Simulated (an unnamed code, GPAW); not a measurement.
**Optical spectrum of KS3Br (model structure), level by level**

How far do the settings move the optical read-outs of KS3Br (model structure)? The structure is a model built here, which may or may not match a known phase. It was built so: All Cl replaced by Br and O replaced by S in the R3m structure of KClO3. The cell is first relaxed with the unnamed code.

Main program and level: GPAW 26.7.0; DFT, LDA, plane-wave PAW (GPAW data sets), scalar-relativistic, RPA, optical limit.

**1. Starting point**

Symmetry: R3m, No. 160, trigonal system. The conventional cell has a = 7.231 Å, b = 7.231 Å, c = 11.304 Å, α = 90.00°, β = 90.00°, γ = 120.00°. Br has 3 S at 1.87 Å nearest. Nearest to K lie 9 S at 3.62 to 3.79 Å. Nearest to S lie 1 Br at 1.87 Å and 3 K at 3.62 to 3.79 Å. All Cl replaced by Br and O replaced by S in the R3m structure of KClO3. Farther neighbours and most contacts between anions are not listed.

**2. Relaxation**

Spectra hang on bond lengths, so the cell is first brought to its minimum.

This step: DFT, LDA, plane-wave PAW, default files, scalar-relativistic, relaxation (unnamed code).

File input.yaml:

```yaml
crystal:
  lattice:
    - [3.61540581, 2.08735552, 3.76798643]
    - [-3.61540581, 2.08735552, 3.76798643]
    - [0.0, -4.17471103, 3.76798643]
  atoms:
    - { symbol: Br, position: [0.489136, 0.489136, 0.489136] }
    - { symbol: K, position: [0.981463, 0.981463, 0.981463] }
    - { symbol: S, position: [0.412752, 0.412752, 0.828861] }
    - { symbol: S, position: [0.412752, 0.828861, 0.412752] }
    - { symbol: S, position: [0.828861, 0.412752, 0.412752] }
kpoints:
  mp_grid: { grid: [4, 4, 4] }
scf:
  occupations: { method: fermi_dirac, width: 0.05 }
hamiltonian:
  xc: lda
output:
  forces: true
  stress: true
  write_density: true
  write_potential: true
  elf: true
  volumetric_format: npy
relax:
  f_tol: 0.02
  max_steps: 50
  cell: {}
```

Run with:

```sh
$ dft run input.yaml --threads 1 --pin off --max-ram 4096MiB --backend cpu --events-out ev --progress --plain --runs-dir out
```

Numbers of over 12 decimals in the logs are rounded to 6 here.

Log:

```text
Engine: dft, aarch64-unknown-linux-gnu
Pseudopotentials: kind: paw
Pseudopotential: Br, paw, valence charge 7, recommended cutoff 420 eV (normal), Br.paw
Pseudopotential: K, paw, valence charge 9, recommended cutoff 420 eV (normal), K.paw
Pseudopotential: S, paw, valence charge 6, recommended cutoff 420 eV (normal), S.paw
Functional definition: SPW92
  exchange = slater_x
  correlation = pw_c
[...]
cell:  # Å, volume = 137.9458 Å³
    - [3.567630, 2.059772, 3.128659]
    - [-3.567630, 2.059772, 3.128659]
    - [4.083162552603265e-18, -4.119544, 3.128659]
  atoms:
    - { symbol: Br, position: [0.580399, 0.580399, 0.580399] }
    - { symbol: K, position: [0.906973, 0.906973, 0.906973] }
    - { symbol: S, position: [0.311726, 0.311726, 1.014139] }
    - { symbol: S, position: [0.311726, 1.014139, 0.311726] }
    - { symbol: S, position: [1.014139, 0.311726, 0.311726] }
[key lines of the parts left out:]
SCF converged after 5 iterations
Free energy (F): -6800.007867 eV
Fermi energy:    3.953204 eV
P = ⅓ Tr σ = 0.0169 GPa (0.169 kbar)
```

It took 76 s on 1 thread of Arm Neoverse V2, shared host; peak memory 0.34 GiB.

Step by step:

```tsv
step	energy less that of the first step (eV)	largest force component (eV/Å)	pressure (GPa)	volume (Å³)
1	0.0000	9.1092	13.65	170.61
2	-3.1122	1.4788	0.23	171.60
3	-3.5337	1.1481	-0.51	157.05
4	-3.9618	0.8145	0.21	136.48
5	-4.1526	0.6789	3.56	119.55
6	-4.2617	0.5238	1.45	121.92
7	-4.3528	0.5939	0.74	123.20
8	-4.9370	1.3894	1.62	125.01
9	-5.4237	1.1900	5.92	127.31
10	-5.8735	0.4326	1.20	139.13
11	-6.0152	0.4479	-0.21	153.51
12	-6.1139	0.4202	-0.07	151.28
13	-6.2320	0.3474	-1.17	147.75
14	-6.3444	0.1376	-0.30	142.59
15	-6.3562	0.1123	-0.28	141.62
16	-6.3536	0.2853	0.93	134.49
17	-6.3741	0.0180	0.02	138.17
18	-6.3742	0.0156	-0.02	138.47
19	-6.3742	0.0198	0.02	137.95
20*	-6.3723	0.0198	0.02	137.95
```

Relaxation steps marked * repeat the geometry before them on a plane-wave basis chosen anew for their cell, so energy and pressure can jump there. Relaxation step 16 was tried and not accepted.

The run keeps the 6 symmetry operations that it works with, so distortions that break them were not tested.

```tsv
cell as run	before	after	change
a (Å)	5.624	5.173	-8.0 %
b (Å)	5.624	5.173	-8.0 %
c (Å)	5.624	5.173	-8.0 %
α (°)	80.02	87.21	+9.0 %
β (°)	80.02	87.21	+9.0 %
γ (°)	80.02	87.21	+9.0 %
volume (Å³/atom)	34.12	27.59	-19.1 %
```

The atoms that moved most (Å, as changes of fractional coordinates times the final cell):

```tsv
atom	dx	dy	dz	length
S4	-1.021	0.590	-0.052	1.181
S3	0.000	-1.179	-0.052	1.181
S5	1.021	0.590	-0.052	1.181
Br1	0.000	0.000	0.857	0.857
K2	0.000	0.000	-0.699	0.699
```

Final coordinates:

```cif
data_structure
_symmetry_space_group_name_H-M 'P 1'
_symmetry_Int_Tables_number 1
_cell_length_a 5.1729
_cell_length_b 5.1729
_cell_length_c 5.1729
_cell_angle_alpha 87.209
_cell_angle_beta 87.209
_cell_angle_gamma 87.209
_cell_volume 137.95
loop_
_atom_site_label
_atom_site_type_symbol
_atom_site_fract_x
_atom_site_fract_y
_atom_site_fract_z
_atom_site_occupancy
Br1 Br 0.58040 0.58040 0.58040 1
K2 K 0.90697 0.90697 0.90697 1
S3 S 0.31173 0.31173 0.01414 1
S4 S 0.31173 0.01414 0.31173 1
S5 S 0.01414 0.31173 0.31173 1
```

The relaxation ends with a largest force component of 0.020 eV/Å and a pressure of 0.02 GPa.

**3. Ground state**

The self-consistent density comes first; it also tells whether there is a gap, which decides the occupations and the need for a Drude term.

This step: DFT, LDA, plane-wave PAW (GPAW data sets), scalar-relativistic, ground state (GPAW 26.7.0).

File gs.py:

```python
from ase import Atoms
from ase.dft.bandgap import bandgap
from gpaw import GPAW, PW, FermiDirac

atoms = Atoms(['Br', 'K', 'S', 'S', 'S'],
              cell=[[3.56762997, 2.05977212, 3.12865949],
                    [-3.56762997, 2.05977212, 3.12865949],
                    [0.00000000, -4.11954424, 3.12865949]],
              scaled_positions=[[0.58039934, 0.58039934, 0.58039934],
                                [0.90697284, 0.90697284, 0.90697284],
                                [0.31172650, 0.31172650, 0.01413883],
                                [0.31172650, 0.01413883, 0.31172650],
                                [0.01413883, 0.31172650, 0.31172650]],
              pbc=[True, True, True])
atoms.calc = GPAW(mode=PW(400), xc='LDA', kpts={'size': (5, 5, 5), 'gamma': True},
                  occupations=FermiDirac(0.05), maxiter=150, txt='gs.txt')
print('energy (eV)', atoms.get_potential_energy())
print('Fermi level (eV)', atoms.calc.get_fermi_level())
print('valence electrons', atoms.calc.get_number_of_electrons())
print('gap (eV)', bandgap(atoms.calc, output=None)[0])
print('direct gap (eV)', bandgap(atoms.calc, direct=True, output=None)[0])
atoms.calc.write('gs.gpw')
```

Run with:

```sh
$ OMP_NUM_THREADS=1 python gs.py
```

Log:

```text
__  _  _
 | _ |_)|_||  |
 |__||  | ||/\| - 26.7.0

Versions:
  Python: 3.12.14
  ASE:    3.29.0
  Numpy:  2.5.5
  Scipy:  1.18.1
  Libxc:  7.0.0

Input parameters:
  mode=PW(ecut=400.0),
  kpts=MonkhorstPack(size=(5, 5, 5), gamma=True),
  maxiter=150,
  occupations=Occupations(name='fermi-dirac', width=0.05, fixmagmom=False),
  xc=XC(name='LDA')

Diagonalizing LCAO Hamiltonian
Converting LCAO to pw mode

          K

[...]
|         19 |         5.270 |     0.000 |
|         20 |         6.299 |     0.000 |

Gap: 1.231 eV
Transition (v -> c):
  (s=0, k=34, n=16, [0.40, 0.40, -0.40]) -> (s=0, k=2, n=17, [0.00, 0.00, 0.40])
Direct/indirect transitions are different
Direct gap: 1.421 eV
Transition at: (s=0, k=2, n=16, [0.00, 0.00, 0.40])

--- standard output ---
energy (eV) -18.738011
Fermi level (eV) 2.995611
valence electrons 34.0
gap (eV) 1.230584
direct gap (eV) 1.421399
[key lines of the parts left out:]
Converged in 9 steps
Free energy:     -18.738012
dipole moment: (-0.000000, 0.000000, -14.404546)  # |e|*Ang
```

Numbers from this step:

| Item | Value |
| --- | --- |
| energy | -18.74 eV |
| Fermi energy | 2.996 eV |
| gap on the k-mesh | 1.231 eV |
| direct gap on the mesh | 1.421 eV |
| electrons | 34 |

There is a gap, 1.23 eV on this mesh (points off the mesh can give less), so no carriers' term is needed.

**4. Bands for the response**

The response needs many more empty bands than the density does.

This step: DFT, LDA, plane-wave PAW (GPAW data sets), scalar-relativistic, bands at fixed density (GPAW 26.7.0).

File nscf.py:

```python
from ase.dft.bandgap import bandgap
from gpaw import GPAW, FermiDirac

calc = GPAW('gs.gpw').fixed_density(kpts={'size': (6, 6, 6), 'gamma': True}, nbands=68, convergence={'bands': 62},
                                    occupations=FermiDirac(0.001), txt='nscf.txt')
print('gap (eV)', bandgap(calc, output=None)[0])
print('direct gap (eV)', bandgap(calc, direct=True, output=None)[0])
print('top band over the Fermi level (eV)', min(calc.get_eigenvalues(kpt=k)[61] for k in range(len(calc.get_ibz_k_points()))) - calc.get_fermi_level())
calc.write('full.gpw', mode='all')
```

Run with:

```sh
$ OMP_NUM_THREADS=1 python nscf.py
```

Log:

```text
Diagonalizing LCAO Hamiltonian
Converting LCAO to pw mode
convergence criteria:
- Maximum integral of absolute [eigenst]ate change: 4e-08 eV^2 / valence electron
maximum number of iterations: 150

SCF iterations
|iter     |      energy | eigst |  dens |
|iter:   1||             | +3.47 |       |
|iter:   2||             | +2.26 |       |
|iter:   3||             | +1.21 |       |
[...]
|iter:  17||             | -6.96 |       |
|iter:  18||             | -7.20 |       |
|iter:  19||             | -7.48c|       |
SCF steps: 19
  __  _  _
 | _ |_)|_||  |
 |__||  | ||/\| - 26.7.0

Versions:
  Python: 3.12.14
  ASE:    3.29.0
  Numpy:  2.5.5
  Scipy:  1.18.1
  Libxc:  7.0.0

Input parameters:
  mode=PW(ecut=400.0),
  convergence={'bands': 62},
  gpts=array([24, 24, 24]),
  kpts=MonkhorstPack(size=(6, 6, 6), gamma=True),
  maxiter=150,
  nbands=68,
  occupations=Occupations(name='fermi-dirac', width=0.001, fixmagmom=False),
  parallel={},
  xc=XC(name='LDA')

--- standard output ---
gap (eV) 1.225252
direct gap (eV) 1.335100
top band over the Fermi level (eV) 21.213111
```

Numbers from this step:

- gap on the k-mesh: 1.225 eV
- direct gap on the mesh: 1.335 eV

**5. Dielectric function, RPA**

Transitions between filled and empty bands, summed over the zone, give the optical response, so mesh, band count and broadening shape it.

The induced potential is part of this response.

This step: DFT, LDA, plane-wave PAW (GPAW data sets), scalar-relativistic, RPA, optical limit (GPAW 26.7.0).

File df.py:

```python
from gpaw.response.df import DielectricFunction

df = DielectricFunction('full.gpw', frequencies={'type': 'nonlinear', 'domega0': 0.03, 'omega2': 8},
                        ecut=50,
                        eta=0.2,
                        nbands=62,
                        txt='df.txt')
for direction in ['x', 'z']:
    df.get_dielectric_function(xc='RPA', direction=direction, filename=f'df_{direction}.csv')
```

Run with:

```sh
$ OMP_NUM_THREADS=1 python df.py
```

Log:

```text
Using integrator: PointIntegrator
NonLinearFrequencyDescriptor(from 0.000 to 52.646 eV, 472 points)
Nonperiodic BCs:  [False False False]
Using integrator: PointIntegrator
NonLinearFrequencyDescriptor(from 0.000 to 52.646 eV, 472 points)
Nonperiodic BCs:  [False False False]

Calculating chi0 body with:
    Ground state adapter containing:
    Number of spins: 1
    Number of kpoints: 216
    Number of irreducible kpoints: 68
    Number of completely occupied states: 17
    Number of partially occupied states: 17

    Linear response parametrization:
    q_c: [0.0, 0.0, 0.0]
[...]
Calculating chi0 optical extensions with:
    Ground state adapter containing:
    Number of spins: 1
    Number of kpoints: 216
    Number of irreducible kpoints: 68
    Number of completely occupied states: 17
    Number of partially occupied states: 17

    Linear response parametrization:
    Number of frequency points: 472
    Planewave cutoff: 50.0
    Number of bands: 62
    Number of planewaves: 99
    Broadening (eta): 0.2
Integrating chi0 head and wings.

Symmetries of q_c:
    Direct symmetries (Uq -> q): 2
    Indirect symmetries (TUq -> q): 2
In total 4 allowed symmetries.

68 groups of equivalent kpoints. 68.518519% reduction.

Integral kind: spectral function wings
```

Numbers from this step:

```
electronic dielectric constant ε∞, mean over x, y and z (by symmetry where fewer were run) : 4.952
main peak of Im epsilon, first axis                                                        : 3.770 eV
```

Values under the direct gap are tails of Lorentzian lines. The Im ε by photon energy; read off at these points:

```tsv
photon energy (eV)	E ∥ x	E ∥ z
0.00	0	0
0.50	0.0769	0.0168
1.00	0.198	0.0487
1.50	0.601	0.230
2.00	1.61	0.319
2.50	3.95	0.458
3.00	4.92	0.506
3.50	6.58	0.516
3.76	8.82	0.690
4.00	7.78	0.901
4.50	5.11	0.442
5.00	1.95	0.444
5.50	1.65	0.553
6.00	2.06	1.25
6.50	2.91	2.16
7.00	3.23	2.93
7.50	2.64	3.67
7.67	2.41	3.87
8.00	2.15	3.34
8.50	2.13	2.71
9.00	1.70	2.18
9.50	2.35	2.21
9.82	2.81	2.04
10.00	2.79	1.97
10.50	2.27	1.64
11.00	2.14	2.09
11.50	1.96	1.90
12.00	1.64	1.71
12.50	1.48	1.49
13.00	1.36	1.36
13.50	1.27	1.32
14.00	1.29	1.28
14.50	1.25	1.17
15.00	1.03	1.03
15.50	0.897	1.12
16.00	0.766	1.27
16.50	0.651	1.35
17.00	0.565	1.26
17.50	0.620	1.24
18.00	0.655	1.12
18.50	0.618	0.981
19.00	0.573	0.924
19.50	0.580	0.841
20.00	0.569	0.822
20.50	0.559	0.839
21.00	0.538	0.832
```

The most distinct maxima of the Im ε (E ∥ x) lie at 3.76, 7.04 and 9.82 eV, the highest at 3.76 eV. 

**6. Long-range kernel, α = 0.35 with scissors of 1 eV**

A model kernel that shifts strength to the edge, as excitons do.

This step: DFT, LDA, plane-wave PAW (GPAW data sets), scalar-relativistic, linear-response TDDFT with the long-range kernel, α = 0.35, optical limit (GPAW 26.7.0).

File df.py:

```python
from gpaw.response.df import DielectricFunction

df = DielectricFunction('full.gpw', frequencies={'type': 'nonlinear', 'domega0': 0.03, 'omega2': 8},
                        ecut=50,
                        eta=0.2,
                        nbands=62,
                        eshift=1,
                        txt='df.txt')
for direction in ['x']:
    df.get_dielectric_function(xc='LR0.35', direction=direction, filename=f'df_{direction}.csv')
```

Run with:

```sh
$ OMP_NUM_THREADS=1 python df.py
```

Log:

```text
Using integrator: PointIntegrator
NonLinearFrequencyDescriptor(from 0.000 to 52.646 eV, 472 points)
Nonperiodic BCs:  [False False False]
Using integrator: PointIntegrator
NonLinearFrequencyDescriptor(from 0.000 to 52.646 eV, 472 points)
Nonperiodic BCs:  [False False False]

Calculating chi0 body with:
    Ground state adapter containing:
    Number of spins: 1
    Number of kpoints: 216
    Number of irreducible kpoints: 68
    Number of completely occupied states: 17
    Number of partially occupied states: 17

    Linear response parametrization:
    q_c: [0.0, 0.0, 0.0]
[...]
Calculating chi0 optical extensions with:
    Ground state adapter containing:
    Number of spins: 1
    Number of kpoints: 216
    Number of irreducible kpoints: 68
    Number of completely occupied states: 17
    Number of partially occupied states: 17

    Linear response parametrization:
    Number of frequency points: 472
    Planewave cutoff: 50.0
    Number of bands: 62
    Number of planewaves: 99
    Broadening (eta): 0.2
Integrating chi0 head and wings.

Symmetries of q_c:
    Direct symmetries (Uq -> q): 2
    Indirect symmetries (TUq -> q): 2
In total 4 allowed symmetries.

68 groups of equivalent kpoints. 68.518519% reduction.

Integral kind: spectral function wings
```

Numbers from this step:

* electronic dielectric constant ε∞ along x: 5.531
* main peak of Im epsilon, first axis: 4.671 eV

The runs together. Table of Im ε by photon energy; read off at these points:

```tsv
photon energy (eV)	base run	long-range kernel, α = 0.35 with scissors of 1 eV
0.00	0	0
0.50	0.0769	0.0406
1.00	0.198	0.0900
1.50	0.601	0.164
2.00	1.61	0.315
2.50	3.95	0.884
3.00	4.92	2.40
3.50	6.58	6.09
3.76	8.82	6.87
4.00	7.78	6.46
4.50	5.11	8.88
4.65	3.70	10.1
5.00	1.95	7.66
5.50	1.65	4.47
6.00	2.06	1.86
6.50	2.91	1.71
7.00	3.23	2.22
7.50	2.64	3.11
8.00	2.15	3.33
8.50	2.13	2.63
9.00	1.70	2.16
9.50	2.35	2.15
9.82	2.81	1.84
10.00	2.79	1.75
10.50	2.27	2.48
11.00	2.14	2.82
11.50	1.96	2.24
12.00	1.64	2.10
12.50	1.48	1.92
13.00	1.36	1.60
13.50	1.27	1.45
14.00	1.29	1.35
14.50	1.25	1.26
15.00	1.03	1.28
15.50	0.897	1.24
16.00	0.766	1.02
16.50	0.651	0.884
17.00	0.565	0.758
17.50	0.620	0.648
18.00	0.655	0.569
18.50	0.618	0.625
19.00	0.573	0.660
19.50	0.580	0.623
20.00	0.569	0.579
20.50	0.559	0.587
21.00	0.538	0.576
```

ε∞ along x goes from 5.89 to 5.53 and the main peak goes from 3.77 to 4.67 eV. Kernel and scissors change together here, so their effects are mixed.

**7. One more variant**

In this try the input is made faulty on purpose, to show what that does.

This step: DFT, LDA, plane-wave PAW (GPAW data sets), scalar-relativistic, RPA, optical limit (GPAW 26.7.0).

File df.py:

```python
from gpaw.response.df import DielectricFunction

df = DielectricFunction('full.gpw', frequencies={'type': 'nonlinear', 'domega0': 0.03, 'omega2': 8},
                        ecut=50,
                        eta=0.2,
                        nbands=122,
                        txt='df.txt')
for direction in ['x']:
    df.get_dielectric_function(xc='RPA', direction=direction, filename=f'df_{direction}.csv')
```

Run with:

```sh
$ OMP_NUM_THREADS=1 python df.py
```

Log:

```text

--- standard output ---
[traceback left out]
AssertionError: (122, 68)
```

The run ended with an error.

The fault put into the input: more bands than the ground-state file holds.

The cure is to go back to the base run's input.

(Continued in part 2 of 2.)

[Machine, clock and banner lines and Python warnings are left out of the logs.]

[Logs are printed without paths, hosts, clocks, repeated set-up lines and the standing remarks that a program may print on its own settings, such as how far it seeks lower states.]

[Hosts, paths, dates, database ids (printed as entryN), source tags and the programs' standing remarks are cut or masked in the printed files.]
